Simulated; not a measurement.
# Heat carried by phonons in TePb (Fm-3m)

Aim: the lattice thermal conductivity of TePb against temperature, and which phonons carry it.

Experimental results on record:
- thermal conductivity 2.4 W/m/K near room temperature (given in “Ultralow thermal conductivity from transverse acoustic phonon suppression in distorted crystalline \alpha-MgAgSb”, 2020, arxiv:2001.07070)
- thermal conductivity 2.4 W/m/K near room temperature (given in “Ultralow thermal conductivity from transverse acoustic phonon suppression in distorted crystalline α-MgAgSb”, 2020, pmc:7029039)

Main program and level: unnamed code; DFT LDA, scalar-relativistic, plane waves, PAW; PAW set soft_1.

Report form: the programs' logs are mostly left out.

### Step 1. Set-up

The structure is cubic, space group Fm-3m (No. 225). The conventional cell has a = 6.462 Å, b = 6.462 Å, c = 6.462 Å, α = 90.00°, β = 90.00°, γ = 90.00°. Nearest to Te lie 6 Pb at 3.23 Å. Nearest to Pb lie 6 Te at 3.23 Å. Farther neighbours and most contacts between anions are not listed.

### Step 2. A first coarse run

Before spending time, one coarse run tells the gap and the pressure of the starting cell.

File input.yaml:

```yaml
crystal:
  lattice:
    - [0.0, 3.231, 3.231]
    - [3.231, 0.0, 3.231]
    - [3.231, 3.231, 0.0]
  atoms:
    - { symbol: Te, position: [0.5, 0.5, 0.5] }
    - { symbol: Pb, position: [0.0, 0.0, 0.0] }
kpoints:
  mp_grid: { grid: [6, 6, 6] }
hamiltonian:
  xc: lda
  pseudopotentials: { kind: paw, paw: { folder: soft_1 }, xc_functional: pbe }
scf:
  occupations: { method: gaussian, width: 0.1 }
  lower_state_search: "off"
output:
  forces: true
  stress: true
  eigenvalues: true
```

Started as:

```
> dft run input.yaml --threads 18 --pin off --max-ram 92160MiB --backend cuda --events-out ev --progress --plain --runs-dir out --max-vram 78GiB
```

Run time: 0.95 s. Hardware: 1 × NVIDIA GB200 with 18 threads of Arm Neoverse V2, shared host; peak memory 1.1 GiB.

Numbers from this step:

| Item | Value |
| --- | --- |
| pressure | -1.695 GPa |
| volume per atom | 33.73 Å³/atom |
| gap on the k-mesh | 0.6560 eV |

The start is under -1.7 GPa at this level and looks like an insulator or semiconductor on this mesh.

### Step 3. Relaxation

The vibrations must be taken about the equilibrium of this functional, not about the starting cell, so the structure is relaxed.

input.yaml, the sections that differ from step 2:

```yaml
kpoints:
  mp_grid: { grid: [8, 8, 8] }
scf:
  occupations: { method: gaussian, width: 0.02 }
  lower_state_search: "off"
relax:
  adjacent_minimum: "off"
  f_tol: 0.005
  max_steps: 80
  cell: { stress_tol: 0.05 }
# crystal, hamiltonian, output: as in step 2
```

Run time: 3 s. Hardware: 1 × NVIDIA GB200 with 18 threads; peak memory 1.2 GiB; 5.3 s of CPU time.

Step by step:

| step | energy less that of the first step (eV) | largest force component (eV/Å) | pressure (GPa) | volume (Å³) |
| --- | --- | --- | --- | --- |
| 1 | 0.0000 | 0.0000 | -1.70 | 67.46 |
| 2 | -0.0127 | 0.0000 | 0.67 | 64.09 |
| 3 | -0.0143 | 0.0000 | -0.05 | 65.01 |
| 4* | -0.0138 | 0.0000 | -0.05 | 65.01 |

Relaxation steps marked * repeat the geometry before them on a plane-wave basis chosen anew for their cell, so energy and pressure can jump there.

Forces are held to the 48 operations that the run works with; a distortion that breaks them can't arise in this run.

| conventional cell, symmetrised | before | after | change |
| --- | --- | --- | --- |
| a (Å) | 6.462 | 6.383 | -1.2 % |
| b (Å) | 6.462 | 6.383 | -1.2 % |
| c (Å) | 6.462 | 6.383 | -1.2 % |
| volume (Å³/atom) | 33.73 | 32.51 | -3.6 % |

Final coordinates:

```xyz
2
Lattice="0.0000 3.1914 3.1914 3.1914 0.0000 3.1914 3.1914 3.1914 0.0000" Properties=species:S:1:pos:R:3 pbc="T T T"
Te    3.1914    3.1914    3.1914
Pb    0.0000    0.0000    0.0000
```

This step gave:

```
pressure          : -0.04787 GPa
gap on the k-mesh : 0.5784 eV
volume per atom   : 32.51 Å³/atom
```

The relaxation ends with a pressure of -0.05 GPa.

### Step 4. A second relaxation

The relaxation is run once more from where the first one ended, as the script does after a large change of volume or of the gap, with mesh and occupations reviewed.

input.yaml, the sections that differ from step 3:

```yaml
crystal:
  lattice:
    - [0.0, 3.1914407362, 3.1914407362]
    - [3.1914407362, 0.0, 3.1914407362]
    - [3.1914407362, 3.1914407362, 0.0]
  atoms:
    - { symbol: Te, position: [0.5, 0.5, 0.5] }
    - { symbol: Pb, position: [0.0, 0.0, 0.0] }
kpoints:
  mp_grid: { grid: [10, 10, 10] }
# hamiltonian, scf, output, relax: as in step 3
```

Wall time 2 s (1 × NVIDIA GB200 with 18 threads); peak memory 1.1 GiB; 4.9 s of CPU time.

Little changed from the start: no atom moved by 0.005 Å and no cell edge by 0.1 %.

Numbers from this step:

```
pressure          : 0.02592 GPa
gap on the k-mesh : 0.5748 eV
volume per atom   : 32.45 Å³/atom
```

### Step 5. Relaxing to small residual forces and stress

The relaxation is repeated with tighter thresholds on force and stress, since phonons are sensitive to what is left; a change of mesh or smearing in the input moves the cell too.

input.yaml, the sections that differ from step 4:

```yaml
crystal:
  lattice:
    - [0.0, 3.1895962883, 3.1895962883]
    - [3.1895962883, 0.0, 3.1895962883]
    - [3.1895962883, 3.1895962883, 0.0]
  atoms:
    - { symbol: Te, position: [0.5, 0.5, 0.5] }
    - { symbol: Pb, position: [0.0, 0.0, 0.0] }
kpoints:
  mp_grid: { grid: [12, 12, 12] }
scf:
  occupations: { method: fixed }
  lower_state_search: "off"
relax:
  adjacent_minimum: "off"
  f_tol: 0.001
  max_steps: 60
  cell: { stress_tol: 0.01 }
# hamiltonian, output: as in step 4
```

It took 2.6 s on 1 × NVIDIA GB200 with 18 threads; peak memory 1.1 GiB.

Little changed from the start: no atom moved by 0.005 Å and no cell edge by 0.1 %.

Numbers from this step:

```yaml
pressure: 7.48e-5 GPa
gap_on_the_k_mesh: 0.5759 eV
volume_per_atom: 32.47 Å³/atom
```

The residual pressure is 7.5e-5 GPa, small enough for phonons.

### Step 6. Third-order constants and the Boltzmann equation

The supercell must be wider than twice the pair cutoff, and the number of displaced cells grows with the pairs inside it, which is where the cost lies.

File input.yaml:

```yaml
crystal:
  lattice:
    - [0.0, 3.1901254475, 3.1901254475]
    - [3.1901254475, 0.0, 3.1901254475]
    - [3.1901254475, 3.1901254475, 0.0]
  atoms:
    - { symbol: Te, position: [0.5, 0.5, 0.5] }
    - { symbol: Pb, position: [0.0, 0.0, 0.0] }
kpoints:
  mp_grid: { grid: [12, 12, 12] }
hamiltonian:
  xc: lda
  pseudopotentials: { kind: paw, paw: { folder: soft_1 }, xc_functional: pbe }
scf:
  occupations: { method: fixed }
  lower_state_search: "off"
output:
  eigenvalues: true
phonons:
  method: fd
  dielectric: true
  qmesh: [6, 6, 6]
  temperatures: { t_max: 1000, t_step: 50 }
  qpath:
    path:
      - [[0.0, 0.0, 0.0], [0.5, 0.0, 0.5], [0.5, 0.25, 0.75], [0.375, 0.375, 0.75], [0.0, 0.0, 0.0], [0.5, 0.5, 0.5], [0.625, 0.25, 0.625], [0.5, 0.25, 0.75], [0.5, 0.5, 0.5], [0.375, 0.375, 0.75]]
      - [[0.625, 0.25, 0.625], [0.5, 0.0, 0.5]]
    npoints: 10
  third_order: { supercell: [3, 3, 3], pair_cutoff: 4.662 }
  lattice_thermal_conductivity:
    qmesh: [17, 17, 17]
    temperatures: [100.0, 150.0, 200.0, 300.0, 400.0, 500.0, 600.0, 800.0]
    isotope_mass_variance:
      - { species: Pb, variance: 1.944e-05 }
      - { species: Te, variance: 0.0002839 }
```

Run time: 9.9 min. Hardware: 1 × NVIDIA GB200 with 18 threads; peak memory 8.3 GiB; 1.8 h of CPU time.

This step gave:

| Property | Result |
| --- | --- |
| Γ frequencies | 0, 0, 0, 46.77, 46.77, 46.77 cm⁻¹ (negative: imaginary) |
| lowest frequency on the path | 0 cm⁻¹ |
| zero-point energy | 0.02666 eV/cell |
| point group | m-3m |
| highest frequency | 121.5 cm⁻¹ |
| Debye temperature from the second moment | 142 K |
| κ at 300 K (relaxation time) | 4.085 W/m/K |
| κ at 300 K (full solution) | 4.646 W/m/K |
| dipole term | run |
| mean free path at half of κ | 12.8 nm |
| share of κ above the three lowest branches | 0.191 |
| third-order blocks | 350 |
| periodic aliases dropped | 24 |
| largest relative sum-rule correction | 0.3177 |
| displaced cells, third order | 50 |

LO-TO term included. The phonon branches at the labelled points (cm⁻¹):

| point | branch 1 | branch 2 | branch 3 | branch 4 | branch 5 | branch 6 |
| --- | --- | --- | --- | --- | --- | --- |
| Γ | 0 | 0 | 0 | 47 | 47 | 114 |
| halfway | 24 | 24 | 71 | 71 | 73 | 98 |
| X | 25 | 25 | 34 | 77 | 77 | 85 |
| halfway | 29 | 34 | 48 | 80 | 84 | 95 |
| W | 35 | 35 | 68 | 83 | 83 | 101 |
| halfway | 35 | 37 | 63 | 83 | 86 | 101 |
| K | 34 | 43 | 57 | 83 | 90 | 101 |
| halfway | 27 | 51 | 73 | 75 | 96 | 112 |
| Γ | 0 | 0 | 0 | 47 | 47 | 114 |
| halfway | 40 | 40 | 57 | 94 | 94 | 122 |
| L | 60 | 60 | 93 | 100 | 100 | 109 |
| halfway | 49 | 54 | 75 | 97 | 99 | 106 |
| U | 34 | 43 | 57 | 83 | 90 | 101 |
| halfway | 35 | 37 | 63 | 83 | 86 | 101 |
| W | 35 | 35 | 68 | 83 | 83 | 101 |
| halfway | 47 | 51 | 73 | 95 | 98 | 104 |
| L | 60 | 60 | 93 | 100 | 100 | 109 |
| halfway | 49 | 54 | 75 | 97 | 99 | 106 |
| K | 34 | 43 | 57 | 83 | 90 | 101 |
| jump to U | 34 | 43 | 57 | 83 | 90 | 101 |
| halfway | 31 | 34 | 37 | 82 | 84 | 87 |
| X | 25 | 25 | 34 | 77 | 77 | 85 |

W/m/K. Kappa, by row:

| T (K) | RTA xx | RTA yy | RTA zz | full xx | full yy | full zz | coherence part xx | coherence part yy | coherence part zz | ending | iterations | least Ritz value |
| --- | --- | --- | --- | --- | --- | --- | --- | --- | --- | --- | --- | --- |
| 100 | 12.13 | 12.13 | 12.13 | 13.62 | 13.62 | 13.62 | 0.03417 | 0.03417 | 0.03417 | converged | 8 | 0.604 |
| 150 | 8.074 | 8.074 | 8.074 | 9.129 | 9.129 | 9.129 | 0.04225 | 0.04225 | 0.04225 | converged | 8 | 0.595 |
| 200 | 6.075 | 6.075 | 6.075 | 6.891 | 6.891 | 6.891 | 0.0484 | 0.0484 | 0.0484 | converged | 8 | 0.59 |
| 300 | 4.085 | 4.085 | 4.085 | 4.646 | 4.646 | 4.646 | 0.05898 | 0.05898 | 0.05898 | converged | 8 | 0.585 |
| 400 | 3.092 | 3.092 | 3.092 | 3.519 | 3.519 | 3.519 | 0.06838 | 0.06838 | 0.06838 | converged | 8 | 0.583 |
| 500 | 2.498 | 2.498 | 2.498 | 2.843 | 2.843 | 2.843 | 0.07681 | 0.07681 | 0.07681 | converged | 8 | 0.581 |
| 600 | 2.103 | 2.103 | 2.103 | 2.393 | 2.393 | 2.393 | 0.08435 | 0.08435 | 0.08435 | converged | 8 | 0.58 |
| 800 | 1.613 | 1.613 | 1.613 | 1.832 | 1.832 | 1.832 | 0.09707 | 0.09707 | 0.09707 | converged | 8 | 0.579 |

Lattice thermal conductivity against temperature:

| temperature (K) | RTA xx (W/m/K) | full xx (W/m/K) |
| --- | --- | --- |
| 100 | 12.1 | 13.6 |
| 150 | 8.07 | 9.13 |
| 200 | 6.08 | 6.89 |
| 300 | 4.08 | 4.65 |
| 400 | 3.09 | 3.52 |
| 500 | 2.50 | 2.84 |
| 600 | 2.10 | 2.39 |
| 800 | 1.61 | 1.83 |

Phonopy on the run's constants, 15x15x15 mesh, Gaussian sigma 2.0 cm⁻¹. The modes by wavenumber; read off at these points; values in 1/cm⁻¹/cell:

| wavenumber (cm⁻¹) | Pb | Te |
| --- | --- | --- |
| -5.0 | 4.4e-6 | 4.4e-6 |
| 0.0 | 1.1e-4 | 7.0e-5 |
| 5.0 | 5.2e-5 | 2.9e-5 |
| 10.0 | 9.3e-4 | 4.0e-4 |
| 15.0 | 0.00299 | 0.00116 |
| 20.0 | 0.00652 | 0.00234 |
| 25.0 | 0.0198 | 0.00620 |
| 30.0 | 0.0433 | 0.0122 |
| 35.0 | 0.0655 | 0.0157 |
| 40.0 | 0.0541 | 0.0114 |
| 45.0 | 0.0505 | 0.00867 |
| 50.0 | 0.0571 | 0.00760 |
| 55.0 | 0.0593 | 0.00627 |
| 60.0 | 0.0271 | 0.00628 |
| 65.0 | 0.0319 | 0.0124 |
| 67.4 | 0.0381 | 0.0152 |
| 70.0 | 0.0354 | 0.0165 |
| 75.0 | 0.0285 | 0.0280 |
| 80.0 | 0.0255 | 0.0476 |
| 85.0 | 0.0222 | 0.0614 |
| 90.0 | 0.0168 | 0.0565 |
| 95.0 | 0.0162 | 0.0810 |
| 98.4 | 0.0157 | 0.108 |
| 100.0 | 0.0139 | 0.101 |
| 105.0 | 0.00761 | 0.0600 |
| 110.0 | 0.00675 | 0.0327 |
| 115.0 | 0.00621 | 0.0164 |
| 120.0 | 0.00386 | 0.00802 |
| 125.0 | 9.2e-5 | 1.8e-4 |
| 130.0 | 0 | 0 |

Distinct triplets, nearest first. Third order norms, by row:

| sites | side 1 (Å) | side 2 (Å) | side 3 (Å) | norm of the 27 components (eV/Å³) |
| --- | --- | --- | --- | --- |
| Te-Te-Te | 0 | 0 | 0 | 0 |
| Pb-Pb-Pb | 0 | 0 | 0 | 0 |
| Te-Te-Pb | 0 | 3.19 | 3.19 | 6.545 |
| Te-Pb-Pb | 0 | 3.19 | 3.19 | 6.674 |
| Te-Te-Pb | 3.19 | 3.19 | 4.51 | 0.265 |
| Te-Pb-Pb | 3.19 | 3.19 | 4.51 | 0.46 |
| Te-Te-Te | 0 | 4.51 | 4.51 | 0.462 |
| Te-Te-Te | 4.51 | 4.51 | 4.51 | 0.028 |
| Pb-Pb-Pb | 0 | 4.51 | 4.51 | 0.568 |
| Pb-Pb-Pb | 4.51 | 4.51 | 4.51 | 0.042 |

Born charge (rows field, columns displacement) (e), principal values of the symmetric part by kind of site:

| atom | atoms with these values | low | middle | high | mean |
| --- | --- | --- | --- | --- | --- |
| Te1 | 1 | -6.06 | -6.06 | -6.06 | -6.06 |
| Pb2 | 1 | 6.06 | 6.06 | 6.06 | 6.06 |

In full for Pb2:

```
6.06 0.00 0.00
0.00 6.06 0.00
0.00 0.00 6.06
```

RTA, 300 K. Kappa by branch, by row:

| branch (by rank) | mean frequency (THz) | mean rms speed (km/s) | median lifetime (ps) | share of kappa |
| --- | --- | --- | --- | --- |
| 1 | 1.08 | 1.13 | 9.63 | 0.317 |
| 2 | 1.34 | 1.2 | 8.13 | 0.294 |
| 3 | 1.98 | 1.42 | 3.04 | 0.198 |
| 4 | 2.55 | 1.1 | 3.35 | 0.087 |
| 5 | 2.79 | 0.93 | 2.64 | 0.071 |
| 6 | 3.16 | 0.77 | 2.46 | 0.034 |

The spectral kappa at 300 K by frequency; read off at these points; values in W/m/K/THz:

| frequency (THz) | relaxation time (W/m/K/THz) | full solution (W/m/K/THz) |
| --- | --- | --- |
| 0.05 | 0 | 0 |
| 0.25 | 1.11 | 1.13 |
| 0.35 | 0.669 | 0.688 |
| 0.45 | 1.9 | 1.93 |
| 0.55 | 0.710 | 0.714 |
| 0.75 | 1.73 | 1.76 |
| 0.95 | 2.25 | 2.25 |
| 1.05 | 3.32 | 3.37 |
| 1.15 | 3.54 | 3.76 |
| 1.25 | 3.22 | 3.56 |
| 1.45 | 2.67 | 3.10 |
| 1.55 | 1.58 | 1.84 |
| 1.75 | 0.513 | 0.712 |
| 1.95 | 0.488 | 0.703 |
| 2.15 | 0.442 | 0.636 |
| 2.25 | 0.745 | 1.01 |
| 2.45 | 1.23 | 1.5 |
| 2.65 | 1.38 | 1.71 |
| 2.75 | 0.871 | 1.19 |
| 2.95 | 0.368 | 0.592 |
| 3.15 | 0.221 | 0.335 |
| 3.35 | 0.101 | 0.0593 |
| 3.45 | 0.0578 | 7.1e-4 |
| 3.65 | 2.8e-4 | -0.00165 |

Relaxation-time solution. The share of κ carried by shorter paths by mean free path:

| mean free path (nm) | 100 K | 300 K | 800 K |
| --- | --- | --- | --- |
| 0.316 | 0 | 0 | 0.001 |
| 0.464 | 0 | 0 | 0.005 |
| 0.681 | 0 | 0.001 | 0.014 |
| 1 | 0 | 0.002 | 0.029 |
| 1.47 | 0 | 0.008 | 0.077 |
| 2.15 | 0.001 | 0.02 | 0.184 |
| 3.16 | 0.003 | 0.049 | 0.321 |
| 4.64 | 0.009 | 0.12 | 0.489 |
| 6.81 | 0.019 | 0.241 | 0.699 |
| 10 | 0.05 | 0.364 | 0.826 |
| 14.7 | 0.124 | 0.588 | 0.887 |
| 21.5 | 0.225 | 0.761 | 0.908 |
| 31.6 | 0.326 | 0.87 | 0.934 |
| 46.4 | 0.553 | 0.899 | 0.937 |
| 68.1 | 0.739 | 0.928 | 0.937 |
| 100 | 0.859 | 0.936 | 0.945 |
| 147 | 0.884 | 0.936 | 0.973 |
| 215 | 0.917 | 0.945 | 0.991 |
| 316 | 0.931 | 0.945 | 1 |
| 464 | 0.931 | 0.972 | 1 |
| 681 | 0.937 | 1 | 1 |
| 1000 | 0.94 | 1 | 1 |
| 1470 | 0.97 | 1 | 1 |
| 2150 | 1 | 1 | 1 |

(Part 1 of 2 ends here.)

[Logs are printed without paths, hosts, clocks, repeated set-up lines and the standing remarks that a program may print on its own settings, such as how far it seeks lower states.]

[Hosts, paths, dates, database ids (printed as entryN), source tags and the programs' standing remarks are cut or masked in the printed files.]

[A step with changed settings may run another functional than the one named; its input shows which.]
